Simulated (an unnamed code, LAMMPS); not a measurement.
**What do other settings change for glassy 72SiO2-20Al2O3-4ZnO-4BaO (mol %) (83 atoms)?**

Density of this cell: 2.85 g/cm³. The cell holds 83 atoms: 18 Si, 10 Al, 1 Zn, 1 Ba and 53 O. Its edges and angles: a = 10.211 Å, b = 10.211 Å, c = 10.211 Å, α = 90.0°, β = 90.0°, γ = 90.0°. 83 atoms (18 Si, 10 Al, 1 Zn, 1 Ba, 53 O) placed at random at 2.62 g/cm³, melted at 4000 K for 10 ps at fixed volume with the Morse and Coulomb pair potential with partial charges (Pedone, Malavasi, Menziani, Cormack and Segre, J. Phys. Chem. B 110, 11780 (2006)). Quenched from 4000 K to 300 K at 20 K/ps and fixed volume, held 10 ps at zero pressure, then minimised at fixed cell.

Geometry: as in the input.

Reference run: Kohn-Sham DFT, PBE, PAW (set soft_2), plane waves (unnamed code), cutoff 420 eV, Γ point, fermi-dirac smearing of 0.05 eV.

```
r.m.s. force component                           : 0.7814 eV/Å
pressure                                         : 8.229 GPa
gap (highest filled to lowest empty level) : 3.869 eV
SCF cycles                                       : 9
time                                             : 22 s on 4 threads of Intel Xeon Platinum 8375C at 2.90GHz (Ice Lake), shared host
```

Q: Estimate how much each variant changes the results, and its time and memory.
- norm-conserving potentials (1240 eV)
- functional r2SCAN (500 eV)
- cutoff 200 eV
- cutoff 300 eV
- hamiltonian.xc = "pbesol", scf.lower_state_search = "standard", scf.occupations.method = "gaussian" and scf.occupations.width = 0.005

Each row is set against the plane-wave reference (Kohn-Sham DFT, PBE, PAW (set soft_2), plane waves; r.m.s. force component 0.781 eV/Å). Energies are set beside the reference only for runs with its functional, potentials and electron count. The program adds a Pulay correction for the finite basis to its stress, so pressure follows the cutoff otherwise than in a code without one. Times are for 4 threads of Intel Xeon Platinum 8375C at 2.90GHz (Ice Lake), shared host. The reference's time includes grids, which some other runs skip.

| run | Δ force, r.m.s. (meV/Å) | share of r.m.s. force (%) | Δ energy (meV/atom) | Δ pressure (GPa) | Δ gap (eV) | cycles | time | host memory (GiB) |
| --- | --- | --- | --- | --- | --- | --- | --- | --- |
| reference | - | - | - | - | - | 9 | 22 s | 1.4 |
| norm-conserving potentials (1240 eV) | 13.2 | 1.69 | - | 0.0346 | 0.0017 | 13 | 96 s | 4.5 |
| functional r2SCAN (500 eV) | 117 | 14.9 | - | -4.97 | 0.586 | 10 | 53 s | 2.8 |
| cutoff 200 eV | 272 | 34.7 | 4387 | 3.36 | -0.509 | 11 | 9.2 s | 0.73 |
| cutoff 300 eV | 29.9 | 3.83 | 296 | 0.0809 | -0.0371 | 10 | 15 s | 1.0 |
| hamiltonian.xc = "pbesol", scf.lower_state_search = "standard", scf.occupations.method = "gaussian" and scf.occupations.width = 0.005 | 53.9 | 6.90 | - | -3.08 | -0.0878 | 10 | 24 s | 1.4 |

Among the changes of functional, dispersion, potentials or spin set against this reference that can be judged, functional r2SCAN (500 eV) moves the forces most, by 117 meV/Å r.m.s. (15 %). Left aside here: hamiltonian.xc = "pbesol", scf.lower_state_search = "standard", scf.occupations.method = "gaussian" and scf.occupations.width = 0.005 (54 meV/Å). Among numerical settings the force difference runs from 30 meV/Å (cutoff 300 eV) to 272 meV/Å (cutoff 200 eV). 

[Logs are printed without paths, hosts, clocks, repeated set-up lines and the standing remarks that a program may print on its own settings, such as how far it seeks lower states.]

[Hosts, paths, dates, database ids (printed as entryN), source tags and the programs' standing remarks are cut or masked in the printed files.]
